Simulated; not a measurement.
# H_i (4-fold void) in MgS (F-43m), charge +1, part 2 of 2

Wanted: the geometry of H_i (4-fold void) at charge +1 in MgS (F-43m), and the states that it brings. We take a cell of 54 host atoms with 1 H put in.

Plane-wave PAW DFT, LDA; relaxation and single points of a defect supercell at fixed charge in a uniform background.

So far. Step 2 (Geometry, LDA): Among the atoms that came to bonding distance: S24–H55 1.37 Å (from 2.80).

**3. Levels and charges at this geometry**

Level of this step: plane-wave PAW DFT, LDA; single point of a charged defect supercell on the structure relaxed with LDA.

Defect states can disperse in a cell of this size, so the energy is taken again at a 2×2×2 shifted mesh, on the relaxed structure. This run also reports how far each state near the gap is spread.

The sampling is now a 2×2×2 shifted mesh.

The input, qp1.point/input.yaml:

```yaml
crystal:
  checkpoint: "../qp1.relax_smeared.run"
  host: checkpoint
total_charge: 1
basis:
  ecutwfc: 420
  xc_grid: 2
hamiltonian:
  xc: lda
kpoints:
  mp_grid: { grid: [2, 2, 2], shift: [0.5, 0.5, 0.5] }
scf:
  occupations: { method: fermi_dirac, width: 0.01 }
  max_iter: 60
output:
  forces: true
  eigenvalues: true
  charged_corrections:
    epsilon: 4.14
    static_epsilon: 6.69
    defect_position: [0.25, 0.25, 0.916667]
  eigenstates: { localisation: true }
  populations: true
  band_densities: [{ bands: [v1, v1] }, { bands: [c1, c1] }]
  write_density: true
  write_potential: true
  volumetric_format: npy
checkpoint:
  write: "../qp1.point.run"
  compress: false
  write_wavefunctions: false
  write_every: 100000
```

Run with:

```
$ dft run input.yaml --threads 4 --pin off --max-ram 7536MiB --backend cpu --events-out ev --progress --plain --runs-dir out
```

Numbers of over 12 decimals in the logs are rounded to 6 here.

Log:

```text
[...]
crystal.checkpoint: the structure is that of <dir>, a `relax` run, at its step 18: its result, under lda at a charge of 1 e; 55 atoms read, 0 with a starting moment; no density is read with it (checkpoint.read); crystal.structure_sha256 for this input is
[...]
Crystal: 55 atoms, lattice volume = 1180.930 Å³
Basis set: ecut = 420 eV, 23049 PW (Γ), exchange–correlation on 160×160×160 points (8 copies of the dense FFT grid, shifted against one another)
Bands: 271, of which v1, the nominal top of the filled ones, is band 216 counted from 1 (215 counted from 0)
Symmetry: 1 space group operations
[...]
k-points: 4 of 8 (time reversal used)
[...]
SCF iter   1: F=—  HF=-74917.873337 eV  |F-HF|=—  |Δ(HF+E_count)|=         —  Δρ=5.27e-3  dr2=4.41e-1  ethr=1.77e-3  ⟨swp⟩=6.0  Hψ=4154  notcnv=0  defer=127
[...]
SCF iter   7: F=-74917.668352 eV  HF=-74917.668352 eV  |F-HF|=3.81e-8  |Δ(HF+E_count)|=   9.24e-8  Δρ=1.74e-6  dr2=5.77e-8  ethr=2.31e-11  ⟨swp⟩=21.8  Hψ=10444  notcnv=0
SCF 1 converged in 7 iterations: F = -74917.668352 eV  dr2 = 5.77e-8
[...]
SCF converged after 7 iterations
Free energy (F): -74917.668352 eV
[...]
Internal energy: -74917.668352 eV  (E = F + TS)
E sigma→0 (E₀):  -74917.668352 eV
Fermi energy:    5.005346 eV
[...]
--- Forces (eV/Å), atoms counted from 1 ---
  atom   1  Mg     0.00035133     0.00162062     0.00652120
  atom   2  S      0.00690099    -0.03680425    -0.00639151
  [... 4 atoms left out ...]
  atom   7  Mg    -0.00553977     0.00087330     0.00027368
  atom   8  S      0.00486844     0.00118799     0.00136113
  [... 3 atoms left out ...]
  atom  12  S      0.00799790    -0.00917793    -0.03759020
  [... 6 atoms left out ...]
  atom  19  Mg    -0.01639429    -0.00371611     0.01283760
  atom  20  S      0.01479544    -0.00342048     0.00410279
  [... 3 atoms left out ...]
  atom  24  S     -0.17800173     0.18031051     0.18569296
  atom  25  Mg    -0.00720548    -0.00294678    -0.00214729
  [... 3 atoms left out ...]
  atom  29  Mg    -0.01883542     0.01925978    -0.00243616
  [... 25 atoms left out ...]
  atom  55  H      0.09236168    -0.09274282    -0.09341736
  max |Σ_I F_I| component: 1.04e-5 eV/Å
--- Charged-cell corrections in eV (Makov–Payne, q = +1.000 e, ε = 4.140 of the electrons, 6.690 with the ions) ---
[...]
E_corr1          = +0.475211  (monopole, q²α_M/2εL)
  F Makov-Payne    = n/a  (the rows are of the electrons' constant alone; dft place-levels tells what screens the charge)
[...]
--- Band table (eV) ---
[...]
[... further k-points left out ...]
--- Löwdin populations: 55 sites ---
  site symbol       q [e]
     0     Mg      8.5960
     1      S      7.2626
  [... 4 atoms left out ...]
     6     Mg      8.5960
     7      S      7.2667
  [... 3 atoms left out ...]
    11      S      7.2627
  [... 6 atoms left out ...]
    18     Mg      8.5927
    19      S      7.2651
  [... 3 atoms left out ...]
    23      S      6.7750
    24     Mg      8.5944
  [... 3 atoms left out ...]
    28     Mg      8.5927
  [... 25 atoms left out ...]
    54      H      0.8538
  spilling = 0.007861 (of n_electrons = 432.000000)
--- Band densities, each state counted as filled ---
  window                                       electrons  max residual (eV)  cut levels
  bands: [v1, v1]                               2.000000             2.1e-9           0
  bands: [c1, c1]                               2.000000             4.7e-4           0
```

Wall time 47 s (4 threads of Intel Xeon Platinum 8375C at 2.90GHz (Ice Lake), shared host); peak memory 5.5 GiB; 3 min of CPU time.

Reading the cycles: dr2 is the Hartree energy of the density residual (eV), the measure of convergence; HF is the Harris–Foulkes estimate of the energy, which meets the free energy F at convergence.

Under LDA at a 2×2×2 shifted mesh the largest force component on this structure is 0.19 eV/Å, so it isn't at rest in these settings.

From eigenstates.tsv, first k-point; energies on the run's zero. The participation number counts the atoms that a state is spread over, of 55; bands count from 0.

| spin | band | energy (eV) | occupation | participation | largest share on | share |
| --- | --- | --- | --- | --- | --- | --- |
| both | 210 | 3.001 | 2.00 | 26.1 | S34 | 0.09 |
| both | 211 | 3.008 | 2.00 | 29.1 | S46 | 0.05 |
| both | 212 | 3.071 | 2.00 | 33.1 | S48 | 0.05 |
| both | 213 | 3.075 | 2.00 | 32.3 | S8 | 0.05 |
| both | 214 | 3.236 | 2.00 | 28.8 | S8 | 0.06 |
| both | 215 | 3.237 | 2.00 | 27.9 | S26 | 0.06 |
| both | 216 | 6.767 | 0.00 | 13.5 | Mg41 | 0.17 |
| both | 217 | 7.103 | 0.00 | 30.5 | Mg41 | 0.10 |
| both | 218 | 7.473 | 0.00 | 47.5 | Mg41 | 0.06 |
| both | 219 | 7.509 | 0.00 | 50.3 | Mg29 | 0.03 |
| both | 220 | 7.537 | 0.00 | 51.6 | Mg33 | 0.03 |

Under LDA at the first k-point of a 2×2×2 shifted mesh, the highest filled state is spread over 28 of 55 atoms, and the lowest empty one, 3.53 eV above it, is spread over 13 of 55 atoms.

Löwdin populations of the atoms near the centre, and their excess over far atoms of the same element, which can also hold differences between inequivalent host sites (the log counts sites from 0):

| atom | distance from the centre (Å) | electrons | excess |
| --- | --- | --- | --- |
| H55 | 2.25 | 0.854 | - |
| Mg7 | 2.43 | 8.596 | 0.000 |
| Mg25 | 2.48 | 8.594 | -0.001 |
| Mg19 | 2.48 | 8.593 | -0.003 |
| Mg29 | 2.49 | 8.593 | -0.003 |
| S24 | 2.58 | 6.775 | -0.490 |
| S2 | 2.78 | 7.263 | -0.003 |
| S12 | 2.78 | 7.263 | -0.003 |

Smooth density of the highest filled band in the bc plane at fractional x = 0.250, through the centre, with atoms of H within 0.45 Å of it.

Ten even steps from '0' (0.00 × 1e-3 Å⁻³) to '9' (3.58 × 1e-3 Å⁻³), each cell a mean:
```
111000000013442100000135431000000
000000000000111000000001110000000
000000000000000000000000000000000
000000000000001110000000011100000
000011000000001111000000001110000
100000000010000010000110000110001
221000000012100000000233100000001
221100000012220000000245310000001
011000000000110000000012210000000
000000000000000000000000000000000
000000000000000000000000111100000
000111000000001110000000123310000
000011100010000111000000023431000
110001100133200010000110001221001
431000000258731000000233100010002
442100000148963100000134210000002
121100000013442100000012110000000
000000000000000000000000000000000
000000000000001100000000000000000
000011000000012321000000011100000
000011100010001332100000001110000
100001100133100122101332000110001
210000000258631000001587310000001
221000000148962000001389731000001
```
Columns run along b (11.9 Å), rows up along c (11.9 Å). Atoms in or near the plane, at fractional coordinates: H at (0.14, 0.81).

Smooth density of the lowest empty band in the bc plane at fractional x = 0.250, through the centre, with atoms of H within 0.45 Å of it.

Ten steps, logarithmic in the rise over the least value, from '0' (0.00 Å⁻³) to '9' (0.21 Å⁻³), each cell a mean:
```
110000000000000000000000000000111
111110000000000001111100000000111
124443100000000000111100000000111
125787420000000000011100000000011
114799741000000000000100000000011
111468742100000000000000000000001
010123432100000000000000000000000
001111111111000000000000000000000
000111111111100110000000000001111
000001111111000000000000000001111
000000000000000000000000000000111
000000000000000000000000000000000
000000000000000000000000000000000
000000000000000000000000000000000
000000000000000000000000000000000
000000000000000000000000000000000
000001111100000000111100000000000
000001111100000000011110000000000
000000011100000000001100000000000
000000000100000000000000000000010
000000000000000000000000000000001
000000000000000000000000000000000
000000000000000000000000000000000
100000000000000000000000000000011
```
Columns run along b (11.9 Å), rows up along c (11.9 Å). Atoms in or near the plane, at fractional coordinates: H at (0.14, 0.81).

Electrostatic potential energy in the bc plane at fractional x = 0.250, through the centre, with atoms of H within 0.45 Å of it. With pseudopotentials it is smooth inside the atoms' cores, unlike the true potential.

Values in eV, 13 rows by 16 columns, each cell a mean:
```
 4.8  4.2  6.7  8.3  7.9  5.4  3.0  5.4  8.0  8.2  6.4  3.2  4.4  7.4  8.4  7.5
 7.5  4.5  4.7  7.8  8.2  8.3  8.3  8.4  8.6  8.3  8.2  8.4  8.3  8.5  8.4  8.2
 6.1  3.0 -3.7  4.5  6.4  5.6  7.4  8.8  8.8  6.9  5.1  6.8  8.7  8.9  7.5  5.6
-2.0  3.9  5.7  6.3  5.2 -1.1 -0.8  5.8  8.3  6.3 -0.6 -1.8  5.3  8.3  6.8  0.6
-1.6  1.1  6.6  8.1  7.4  2.9 -1.9  2.5  7.1  7.6  4.2 -0.6  2.9  7.2  7.6  4.2
 6.8  6.5  7.7  8.4  8.4  8.0  6.9  6.5  7.5  8.0  8.1  7.5  7.3  8.0  8.2  7.7
 7.3  8.6  8.9  8.5  7.2  7.2  8.5  8.9  8.6  7.4  6.7  8.0  8.9  9.0  8.0  6.6
-0.2  5.4  8.6  8.4  4.6  0.1  3.6  8.1  8.8  6.2  0.5  1.2  7.0  8.8  7.5  2.4
-2.5  0.2  6.6  8.4  6.3 -0.3 -1.8  5.0  8.3  7.5  2.0 -3.0  2.7  7.6  8.1  4.4
 6.1  5.3  7.0  8.3  8.2  7.0  5.3  6.4  8.1  8.4  7.6  5.7  5.7  7.4  8.1  7.7
 7.6  8.6  8.8  8.6  7.8  8.0  8.7  8.9  8.8  8.0  7.8  8.5  8.8  8.6  7.5  6.6
 0.9  6.4  8.8  8.4  5.2  2.7  5.9  8.7  8.8  6.4  2.9  4.6  8.2  8.9  6.8  1.5
-3.8  1.1  7.3  8.5  5.4 -2.1 -1.6  5.9  8.5  6.9  0.1 -3.3  4.1  8.2  7.8  2.6
```
Columns run along b (11.9 Å; values clipped at the 3rd and 97th percentile), rows up along c (11.9 Å). Atoms in or near the plane, at fractional coordinates: H at (0.14, 0.81).

From the caveats of place-levels on the LDA run of this state at a 2×2×2 shifted mesh, each cut to its opening words:

- charge +1: it parts from the run at its places by a charge that spreads by about 3.4 Å along one vector (1.7 Å or more is wide), by its potential at epsilon 4.14, taken [...]
- charge +1: its alignment with the host at atomic sites is doubtful: the mean over the far sites moves by +0.0513 eV from their farther parts to their nearer, more than [...]
- charge +1: the far atoms show a dipole or second moment of the defect's charge, for which the correction takes or leaves out 0.196 eV: further moments aren't read, and [...]
- charge +1: its displacements don't fall off away from the defect: farther atoms stand 0.02 Å off the host's places

**4. What came out**

| Item | Value |
| --- | --- |
| charge | +1 |
| total moment | none, the run has no spin polarisation |
| energy gained in the first finished relaxation of this state as set up | 2.90 eV, from the start as set up |
| largest displacement from the places given at the start | 2.25 Å |
| neighbours of H55 | S 1.37, Mg 2.61, Mg 2.62, Mg 2.62, S 2.73, S 2.74, S 2.74 Å |
| highest filled state at the first k-point | spread over 28 of 55 atoms |
| lowest empty state at the first k-point | 3.53 eV above it, spread over 13 of 55 atoms |

**Reading.** At charge +1 the cell relaxes by 2.90 eV from its start (a figure that depends in part on that start) in its first finished relaxation; after the last one (LDA) atoms stand up to 2.25 Å from the places given at the start; at the first k-point the highest filled state is spread over 28 of 55 atoms and the lowest empty one lies 3.53 eV above it. place-levels (LDA) holds charge +1 at 0 μB. The energy fell by 2.904 eV from the randomly displaced start; against the sites as typed, H55 ends farthest off, by 2.25 Å, once the mean shift is taken out. H55 ends 2.25 Å from where it was put, so the defect's name tells the start alone. Against a neutral run at the same places, place-levels reads the difference in charge as wide (3.45 Å where it is widest against the cell, wide from 1.68 Å); the carrier so read can be that of either run. Keep in mind: LDA makes the gap too small and tends to spread out bound carriers; force components of up to 0.19 eV/Å remain in a run at the final settings.

[Logs are printed without paths, hosts, clocks, repeated set-up lines and the standing remarks that a program may print on its own settings, such as how far it seeks lower states.]

[Hosts, paths, dates, database ids (printed as entryN), source tags and the programs' standing remarks are cut or masked in the printed files.]

[A defect's name tells the site on which it was built; relaxed atoms can leave that site.]

[For some hosts the program warned that the k-mesh of the response run may be too coarse for force constants and the static dielectric constant; such warnings are not shown here.]
